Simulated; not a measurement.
# Optical response of a layer of SnClF3 (model structure), part 2 of 2

Aim: how much light one layer of SnClF3 (model structure) absorbs, and at which energies. The cell was made here by substitution or stacking, whether or not such a phase is known.

DFT, PBE, plane-wave PAW, default files, scalar-relativistic, independent-particle optical response without local fields.

So far: The starting structure; Relaxation.

## Step 3: Ground state and bands

First the ground state: is it a metal or has it a gap?

This step: DFT, PBE, plane-wave PAW, default files, scalar-relativistic, ground state.

The input, input.yaml:

```yaml
crystal:
  lattice:
    - [4.1976061666, 0.0, 0.0]
    - [4.1976061666, 4.1976061666, 0.0]
    - [0.0, 0.0, 32.1472431269]
  atoms:
    - { symbol: Sn, position: [0.0, 0.0, 0.3053448668] }
    - { symbol: Cl, position: [0.0, 0.0, 0.3770074709] }
    - { symbol: F, position: [0.5, 0.5, 0.3038589958] }
    - { symbol: F, position: [0.5, 0.0, 0.3038589958] }
    - { symbol: F, position: [0.0, 0.0, 0.2465171102] }
  periodic: [true, true, false]
kpoints:
  mp_grid: { grid: [9, 9, 1] }
  band_path:
    path: [[0.5, 0.0, 0.0], [0.0, 0.0, 0.0], [0.5, 0.5, 0.0], [0.5, 0.0, 0.0]]
    npoints: 20
scf:
  occupations: { method: fermi_dirac, width: 0.05 }
  n_extra_bands: 9
hamiltonian:
  xc: pbe
  pseudopotentials: { kind: paw }
output:
  forces: true
  stress: true
  populations: true
  write_bands: true
```

Run with:

```console
dft run input.yaml --threads 4 --pin off --max-ram 8192MiB --backend cpu --events-out ev --progress --plain --runs-dir out
```

Numbers of over 12 decimals in the logs are rounded to 6 here.

Output:

```text
[...]
Crystal: 5 atoms, lattice volume = 566.431 Å³
Basis set: ecut = 420 eV, 10919 PW (Γ), exchange–correlation on 60×80×432 points (8 copies of the dense FFT grid, shifted against one another)
Bands: 30, of which v1, the nominal top of the filled ones, is band 21 counted from 1 (20 counted from 0)
Symmetry: 8 space group operations
[...]
k-points: 15 of 81
[...]
SCF iter   1: F=—  HF=-9530.543635 eV  |F-HF|=—  |Δ(HF+E_count)|=         —  Δρ=9.82e-4  dr2=8.23e-3  ethr=1.77e-3  ⟨swp⟩=9.0  Hψ=2947  notcnv=0  defer=26
[...]
SCF iter   8: F=-9530.546485 eV  HF=-9530.546485 eV  |F-HF|=7.82e-9  |Δ(HF+E_count)|=   2.04e-8  Δρ=1.42e-6  dr2=1.35e-8  ethr=2.38e-10  ⟨swp⟩=21.3  Hψ=3291  notcnv=0
SCF 1 converged in 8 iterations: F = -9530.546485 eV  dr2 = 1.35e-8
[...]
NSCF: frozen V_eff on 61 k-points
SCF converged after 8 iterations
Free energy (F): -9530.546485 eV
[...]
Internal energy: -9530.546485 eV  (E = F + TS)
E sigma→0 (E₀):  -9530.546485 eV
Fermi energy:    -7.472419 eV
[...]
--- Forces (eV/Å), atoms counted from 1 ---
  atom   1  Sn     0.00000000     0.00000000     0.00083968
  atom   2  Cl    -0.00000000     0.00000000    -0.00054098
  atom   3  F     -0.00000000     0.00000000    -0.00020190
  atom   4  F      0.00000000     0.00000000    -0.00020190
  atom   5  F      0.00000000     0.00000000     0.00003045
  max |Σ_I F_I| component: 7.47e-5 eV/Å
--- 2D stress c σ (N/m, compression-positive) ---
       -0.019580       0.000000       0.000000
        0.000000      -0.019580       0.000000
        0.000000       0.000000       0.000000
  P = ½ c Tr σ = -0.0196 N/m
--- Band table (eV; the first three rows and the last of 15) ---
  k-point 0: bands = [... 17 lower, -10.1036, -10.1036, -8.9931, -8.9931, -6.1313, -1.4133 (-1.4135°), -0.7069, -0.4213, ... 5 higher]
  k-point 1: bands = [... 17 lower, -10.1032, -10.0949, -9.0534, -8.9876, -6.0152, -1.2876 (-1.2878°), -0.6184 (-0.6347°?), -0.3217, ... 5 higher]
  k-point 2: bands = [... 17 lower, -10.1022, -10.0909, -9.1911, -8.9736, -5.6730, -0.9521 (-0.9524°), -0.5001 (-0.5002°), -0.0145, ... 5 higher]
  k-point 14: bands = [... 17 lower, -10.2463, -10.2047, -9.3277, -9.3237, -3.3280, -1.6588, -1.5651, 0.3111, ... 5 higher]
  ° read free of the cell's end (the report's vacuum.weakly_bound_levels)
  °? not known for the slab's own: over its row's bound_up_to_ev there, or no deeper under its free states than its continued_xc_part_ev in size
--- Löwdin populations: 5 sites ---
  site symbol       q [e]
     0     Sn     12.1108
     1     Cl      7.2442
     2      F      7.4970
     3      F      7.4970
     4      F      7.4622
  spilling = 0.004496 (of n_electrons = 42.000000)
```

It took 13 s on 4 threads of Intel Xeon Platinum 8488C (Sapphire Rapids), shared host; peak memory 1.2 GiB; 50 s of CPU time.

In the SCF lines HF is the Harris–Foulkes energy and dr2 the Hartree energy of the density residual, in eV; the loop may stop once dr2 is under the threshold and the program's other checks hold. Hψ counts applications of the Hamiltonian.

Read-outs, printed or worked out from the files:

| Property | Result |
| --- | --- |
| free energy | -9530.5465 eV |
| Fermi energy | -7.472 eV |
| gap by band count | 2.816 eV |
| electrons | 42 |
| symmetry operations | 8 |
| gap on the k-mesh | 2.816 eV |
| gap on the path | 2.814 eV |
| least direct gap on the path | 2.862 eV |

There is a gap, 2.81 eV on the path, so no carriers' term is needed.

The electronic bands at the labelled points (eV, zero at the Fermi level; v1 is the highest filled band, c1 the lowest empty one):

| point | v4 | v3 | v2 | v1 | c1 | c2 | c3 | c4 |
| --- | --- | --- | --- | --- | --- | --- | --- | --- |
| M | -2.79 | -2.79 | -1.86 | -1.86 | 4.37 | 5.71 | 5.71 | 7.74 |
| halfway | -2.64 | -2.60 | -1.74 | -1.70 | 2.43 | 6.91 | 7.27 | 7.31 |
| Γ | -2.63 | -2.63 | -1.52 | -1.52 | 1.34 | 6.06 | 6.76 | 7.05 |
| halfway | -2.63 | -2.62 | -1.75 | -1.50 | 1.92 | 6.62 | 6.95 | 7.57 |
| X | -2.74 | -2.63 | -1.93 | -1.47 | 2.90 | 5.86 | 7.99 | 8.10 |
| halfway | -2.76 | -2.62 | -1.90 | -1.69 | 3.37 | 5.80 | 7.21 | 8.11 |
| M | -2.79 | -2.79 | -1.86 | -1.86 | 4.37 | 5.71 | 5.71 | 7.74 |

## Step 4: Spectrum

With the density converged, the vertical transitions are summed over the zone.

This step: DFT, PBE, plane-wave PAW, default files, scalar-relativistic, independent-particle optical response without local fields.

input.yaml, the sections that differ from step 3:

```yaml
kpoints:
  mp_grid: { grid: [9, 9, 1] }
scf:
  occupations: { method: fixed }
output:
  optics:
    e_range: [0, 12]
    de: 0.05
    sigma: 0.1
    nscf_kmesh: { grid: [12, 12, 1] }
    bands: { spectra_wanted_up_to: 12 }
# crystal, hamiltonian: as in step 3
```

Output:

```text
[...]
Crystal: 5 atoms, lattice volume = 566.431 Å³
Basis set: ecut = 420 eV, 10919 PW (Γ)
Bands: 26, of which v1, the nominal top of the filled ones, is band 21 counted from 1 (20 counted from 0)
Symmetry: 8 space group operations
[...]
k-points: 15 of 81
[...]
SCF iter   1: F=—  HF=-9530.544111 eV  |F-HF|=—  |Δ(HF+E_count)|=         —  Δρ=9.78e-4  dr2=7.89e-3  ethr=1.77e-3  ⟨swp⟩=6.5  Hψ=1983  notcnv=0  defer=43
[...]
SCF iter  12: F=-9530.546380 eV  HF=-9530.546380 eV  |F-HF|=5.09e-11  |Δ(HF+E_count)|=  5.82e-11  Δρ=1.82e-8  dr2=1.18e-12  ethr=1.00e-12  ⟨swp⟩=19.9  Hψ=2148  notcnv=0
SCF 1 converged in 12 iterations: F = -9530.546380 eV  dr2 = 1.18e-12
[...]
output.optics: what the bands over the 56 summed would add to eps1, eps2 and the energy-loss function is held between a lower and an upper bound (11 Lanczos steps). eps1, eps2 and their loss function (loss_summed_bands) are given on every row as the summed bands alone make them. Along an axis, on a row where the two bounds hold the loss function to about 1 % of the greater of itself and 0.5 % of |1/eps|, its cell (loss_completed) is given, with the completed eps1 and eps2 that it is formed of (a cell that is left empty reads nan in the table and null in the record). The two bounds hold it so along every axis on all 241 rows up to 12.000 eV. [rest of the remark cut]
SCF converged after 12 iterations
Free energy (F): -9530.546380 eV
[...]
Internal energy: -9530.546380 eV  (E = F + TS)
E sigma→0 (E₀):  -9530.546380 eV
Fermi energy:    -8.946876 eV
[...]
--- Band table (eV; the first three rows and the last of 15) ---
  k-point 0: bands = [... 17 lower, -10.1038, -10.1038, -8.9930, -8.9930, -6.1311, -1.4137 (-1.4138°), -0.7146, -0.4522, ... 1 higher]
  k-point 1: bands = [... 17 lower, -10.1035, -10.0951, -9.0533, -8.9875, -6.0150, -1.2881 (-1.2883°), -0.6241, -0.3547, ... 1 higher]
  k-point 2: bands = [... 17 lower, -10.1024, -10.0911, -9.1909, -8.9735, -5.6728, -0.9528 (-0.9530°), -0.5014 (-0.5015°), -0.0518, ... 1 higher]
  k-point 14: bands = [... 17 lower, -10.2465, -10.2048, -9.3276, -9.3236, -3.3278, -1.6585, -1.5649, 0.3108, ... 1 higher]
  ° read free of the cell's end (the report's vacuum.weakly_bound_levels)
```

Run time: 46 s. Hardware: 4 threads; peak memory 1.7 GiB.

This step gave:

| Property | Result |
| --- | --- |
| static polarisability along x | 0.6875 Å |
| onset (0.5 % absorbance, or the direct gap if higher) | 4.193 eV |
| strongest absorbance peak | 11.69 eV |
| peak absorbance | 10.39 % |
| least direct gap on the mesh | 2.862 eV |
| bands summed | 56 |
| spectra valid up to | 15.85 eV |
| program's estimate of the k-sum error in Im epsilon | 0.11 % |
| electrons in the f-sum | 12.44 |

The absorbance of the free sheet, E ∥ x or y has structure finer than the step of the table below, so its rows give means over 0.5 eV, whole bins alone (the curve runs from 0 to 12 eV). Peaks (eV: height): 5.95: 2.77, 9.00: 8.99, 9.65: 8.53, 10.60: 6.38, 11.70: 10.4.

The absorbance of the free sheet, E ∥ x or y by photon energy; means over each step:

| photon energy (eV) | absorbance of the free sheet, E ∥ x or y (%) |
| --- | --- |
| 2.5 | 9.3e-4 |
| 3.0 | 0.152 |
| 3.5 | 0.125 |
| 4.0 | 0.317 |
| 4.5 | 0.479 |
| 5.0 | 0.423 |
| 5.5 | 1.32 |
| 6.0 | 2.48 |
| 6.5 | 1.54 |
| 7.0 | 0.531 |
| 7.5 | 0.496 |
| 8.0 | 0.896 |
| 8.5 | 5.19 |
| 9.0 | 7.85 |
| 9.5 | 6.90 |
| 10.0 | 4.57 |
| 10.5 | 5.81 |
| 11.0 | 5.97 |
| 11.5 | 7.32 |

The Im polarisability per area, E ∥ x or y has structure finer than the step of the table below, so its rows give means over 0.25 eV, whole bins alone (the curve runs from 0 to 12 eV). Peaks (eV: height): 5.950: 0.751, 9.000: 1.73, 9.650: 1.52, 10.600: 1.01, 11.700: 1.56.

Im polarisability per area, E ∥ x or y against photon energy; means over each step:

photon energy (eV), Im polarisability per area, E ∥ x or y (Å) and a bar:
```
     2.50       0.00 
     2.75       0.02 
     3.00       0.10 ##
     3.25       0.08 #
     3.50       0.06 #
     3.75       0.05 #
     4.00       0.13 ##
     4.25       0.19 ####
     4.50       0.17 ###
     4.75       0.14 ###
     5.00       0.13 ##
     5.25       0.15 ###
     5.50       0.39 #######
     5.75       0.63 ############
     6.00       0.71 #############
     6.25       0.50 #########
     6.50       0.38 #######
     6.75       0.26 #####
     7.00       0.11 ##
     7.25       0.05 #
     7.50       0.08 ##
     7.75       0.21 ####
     8.00       0.17 ###
     8.25       0.25 #####
     8.50       1.17 ######################
     8.75       1.45 ###########################
     9.00       1.61 ##############################
     9.25       1.17 ######################
     9.50       1.17 ######################
     9.75       1.26 #######################
    10.00       0.68 #############
    10.25       0.70 #############
    10.50       0.97 ##################
    10.75       0.94 ##################
    11.00       0.94 #################
    11.25       0.78 ###############
    11.50       1.05 ###################
    11.75       1.45 ###########################
```

The Re polarisability per area, E ∥ x or y by photon energy:

photon energy (eV), Re polarisability per area, E ∥ x or y (Å) and a bar from the least value:
```
     0.00       0.69 ##############
     0.25       0.69 ##############
     0.50       0.69 ##############
     0.75       0.69 ##############
     1.00       0.70 ##############
     1.25       0.70 ###############
     1.50       0.71 ###############
     1.75       0.72 ###############
     2.00       0.73 ###############
     2.25       0.75 ###############
     2.50       0.77 ################
     2.75       0.82 ################
     3.00       0.80 ################
     3.25       0.77 ################
     3.50       0.79 ################
     3.75       0.84 #################
     4.00       0.93 ##################
     4.25       0.85 #################
     4.50       0.81 ################
     4.75       0.85 #################
     5.00       0.91 ##################
     5.25       1.02 ###################
     5.50       1.20 ######################
     5.75       1.02 ###################
     6.00       0.70 ###############
     6.25       0.51 ############
     6.50       0.62 #############
     6.75       0.49 ###########
     7.00       0.64 ##############
     7.25       0.79 ################
     7.50       1.01 ###################
     7.75       1.06 ####################
     8.00       1.18 ######################
     8.25       1.61 ############################
     8.50       1.75 ##############################
     8.75       1.25 #######################
     9.00       0.65 ##############
     9.25       0.42 ##########
     9.50       0.60 #############
     9.75      -0.07 ###
    10.00       0.14 ######
    10.25       0.55 ############
    10.50       0.48 ###########
    10.75       0.30 #########
    11.00       0.30 #########
    11.25       0.23 ########
    11.50       0.77 ################
    11.75      -0.04 ####
    12.00      -0.28
```

## Step 5: Static response with local fields

A static field by perturbation theory: the induced potential is included, and the Born charges come with it.

This step: DFT, PBE, plane-wave PAW, default files, scalar-relativistic, static field response by perturbation theory with local fields.

Changes to input.yaml since step 4:

```diff
@@ -19,8 +19,2 @@
   pseudopotentials: { kind: paw }
-output:
-  optics:
-    e_range: [0, 12]
-    de: 0.05
-    sigma: 0.1
-    nscf_kmesh: { grid: [12, 12, 1] }
-    bands: { spectra_wanted_up_to: 12 }
+dielectric: {}
```

Output:

```text
[...]
Crystal: 5 atoms, lattice volume = 566.431 Å³
Basis set: ecut = 420 eV, 10919 PW (Γ), exchange–correlation on 80×80×432 points (8 copies of the dense FFT grid, shifted against one another)
Bands: 26, of which v1, the nominal top of the filled ones, is band 21 counted from 1 (20 counted from 0)
Symmetry: 8 space group operations
k-points: 25 of 81 (irreducible under 2 space group operations, time reversal used)
[...]
SCF iter   1: F=—  HF=-9530.545613 eV  |F-HF|=—  |Δ(HF+E_count)|=         —  Δρ=9.99e-4  dr2=8.14e-3  ethr=1.77e-3  ⟨swp⟩=6.6  Hψ=3361  notcnv=0  defer=73
[...]
SCF iter  10: F=-9530.546485 eV  HF=-9530.546485 eV  |F-HF|=1.82e-11  |Δ(HF+E_count)|=   2.71e-9  Δρ=7.08e-8  dr2=1.45e-11  ethr=1.00e-12  ⟨swp⟩=19.9  Hψ=3747  notcnv=0
SCF 1 converged in 10 iterations: F = -9530.546485 eV  dr2 = 1.45e-11
[...]
DFPT response loops at Γ: preconditioner auto → none (the input reference at scf.mixing.eps_inf says where Resta's filter doesn't serve); β = 0.50; Broyden in place of MSR1
── the response to a field inside a basis, on 10×10×1 k-points: an SCF that follows is theirs, and a resumed run solves both again ──
Bands: 22, of which v1, the nominal top of the filled ones, is band 21 counted from 1 (20 counted from 0)
k-points: 30 of 100 (irreducible under 4 space group operations)
[...]
Eigensolver: Dense (30 Hₖ)
SCF iter   1: F=—  HF=-9530.530953 eV  |F-HF|=—  |Δ(HF+E_count)|=         —  Δρ=1.35e-4  dr2=2.63e-5  ethr=1.00e-1
[...]
SCF iter   5: F=-9530.530953 eV  HF=-9530.530953 eV  |F-HF|=3.64e-9  |Δ(HF+E_count)|=   6.27e-8  Δρ=1.56e-6  dr2=9.79e-9  ethr=8.87e-10
SCF 1 converged in 5 iterations: F = -9530.530953 eV  dr2 = 9.79e-9
[...]
SCF converged after 10 iterations
Free energy (F): -9530.546485 eV
[...]
Internal energy: -9530.546485 eV  (E = F + TS)
E sigma→0 (E₀):  -9530.546485 eV
Fermi energy:    -8.947050 eV
[...]
--- Band table (eV; the first three rows and the last of 25) ---
  k-point 0: bands = [... 17 lower, -10.1036, -10.1036, -8.9931, -8.9931, -6.1313, -1.4134 (-1.4136°), -0.7070, -0.4213, ... 1 higher]
  k-point 1: bands = [... 17 lower, -10.1033, -10.0949, -9.0535, -8.9876, -6.0152, -1.2877 (-1.2879°), -0.6185, -0.3216, ... 1 higher]
  k-point 2: bands = [... 17 lower, -10.1022, -10.0909, -9.1911, -8.9736, -5.6730, -0.9522 (-0.9525°), -0.5001 (-0.5002°), -0.0144, ... 1 higher]
  k-point 24: bands = [... 17 lower, -10.1964, -10.1004, -9.3934, -8.9470, -4.6535, -1.5173, 0.2372 (0.2370°), 0.7892, ... 1 higher]
  ° read free of the cell's end (the report's vacuum.weakly_bound_levels)
--- Dielectric response (ions clamped): 3 representative field directions + reference, inside a basis on a mesh of 100 k-points (Σ response iterations 21) ---
  ε∞ (high-frequency dielectric tensor):
        1.239858    -0.000000     0.000000
       -0.000000     1.239858    -0.000000
        0.000000    -0.000000     1.117470
  α∞ (the layer's polarisability for a field applied outside it; Å, Gaussian; ε∞ is over the cell's 32.147 Å):
        0.613604    -0.000000     0.000000
       -0.000000     0.613604    -0.000000
        0.000000    -0.000000     0.300510
  Born effective charges Z* (e; rows j = field, columns β = displacement):
    site 0:
         4.15593   -0.00000    0.00000
         0.00000    4.15593    0.00000
         0.00000   -0.00000    1.27228
    site 1:
        -0.39319    0.00000   -0.00000
        -0.00000   -0.39319   -0.00000
        -0.00000    0.00000   -0.31972
    site 2:
        -0.56143   -0.00000   -0.00000
         0.00000   -2.55620    0.00000
        -0.00000   -0.00000   -0.24436
    site 3:
        -2.55620   -0.00000   -0.00000
         0.00000   -0.56143    0.00000
        -0.00000   -0.00000   -0.24436
    site 4:
        -0.64511   -0.00000   -0.00000
         0.00000   -0.64511    0.00000
        -0.00000   -0.00000   -0.46383
  Z* charge neutrality: 1.707e-3 e pre-enforcement
  solved inside a basis spanned on kpoints, on 10×10×1 k-points, its susceptibility summed on 14×10×1: ε∞ is read to err by 1.3e-3, Z* by 1.7e-2 e (field_mesh: kpoints solves on kpoints); Z* is corrected for what the basis lacks
```

Elapsed: 64 s, on 4 threads; peak memory 2.4 GiB.

Numbers from this step:

* static polarisability along x: 0.6136 Å

Polarisability per area with local fields (Å):

```
0.6136 0.0000 0.0000
0.0000 0.6136 0.0000
0.0000 0.0000 0.3005
```

Diagonal elements. Born, by row:

| atom | Z*xx (e) | Z*yy (e) | Z*zz (e) |
| --- | --- | --- | --- |
| Sn1 | 4.156 | 4.156 | 1.272 |
| Cl2 | -0.393 | -0.393 | -0.32 |
| F3 | -0.561 | -2.556 | -0.244 |
| F4 | -2.556 | -0.561 | -0.244 |
| F5 | -0.645 | -0.645 | -0.464 |

The principal values of the polarisability per area with local fields are 0.3005, 0.6136 and 0.6136 Å.

## Step 6: Outcome

```json
{"gap on the path": "2.81 eV", "least direct gap on the path": "2.86 eV", "static polarisability along x": "0.688 Å", "onset (0.5 % absorbance, or the direct gap if higher)": "4.19 eV", "strongest absorbance peak": "11.7 eV", "peak absorbance": "10.4 %", "static polarisability along x (static response with local fields)": "0.614 Å"}
```

**Reading.** At this level (PBE, independent particles) the SnClF3 sheet has a static in-plane polarisability of 0.69 Å (0.61 Å with local fields) and absorbs 0.0 % of green light at normal incidence. The gap on the path, 2.81 eV, is indirect by a hair: the least direct gap lies 48 meV higher. The absorbance passes 0.5 % only at 4.19 eV, 1.33 eV above the least direct gap: the lowest transitions are weak or forbidden for this polarisation, or few states take part. In the base run the highest peak of the absorbance is 10.4 % of normally incident light, at 11.69 eV (E ∥ x, up to 12 eV). With local fields and the functional's kernel the static response is 0.614 against 0.688 for independent particles (-11 %). In the base spectrum excitons and phonon-assisted transitions are missing, and so are local fields; PBE gaps are as a rule too small, which pulls the onset down and the polarisability up. In the base run ε includes the program's bounded estimate of what the bands above those summed add. Spin-orbit coupling is left out although heavy atoms are present. In the base run the cell is 32.1 Å high, and the in-plane polarisability is (ε − 1) times that height over 4π; a run in another cell uses its own height.

[Logs are printed without paths, hosts, clocks, repeated set-up lines and the standing remarks that a program may print on its own settings, such as how far it seeks lower states.]

[Hosts, paths, dates, database ids (printed as entryN), source tags and the programs' standing remarks are cut or masked in the printed files.]
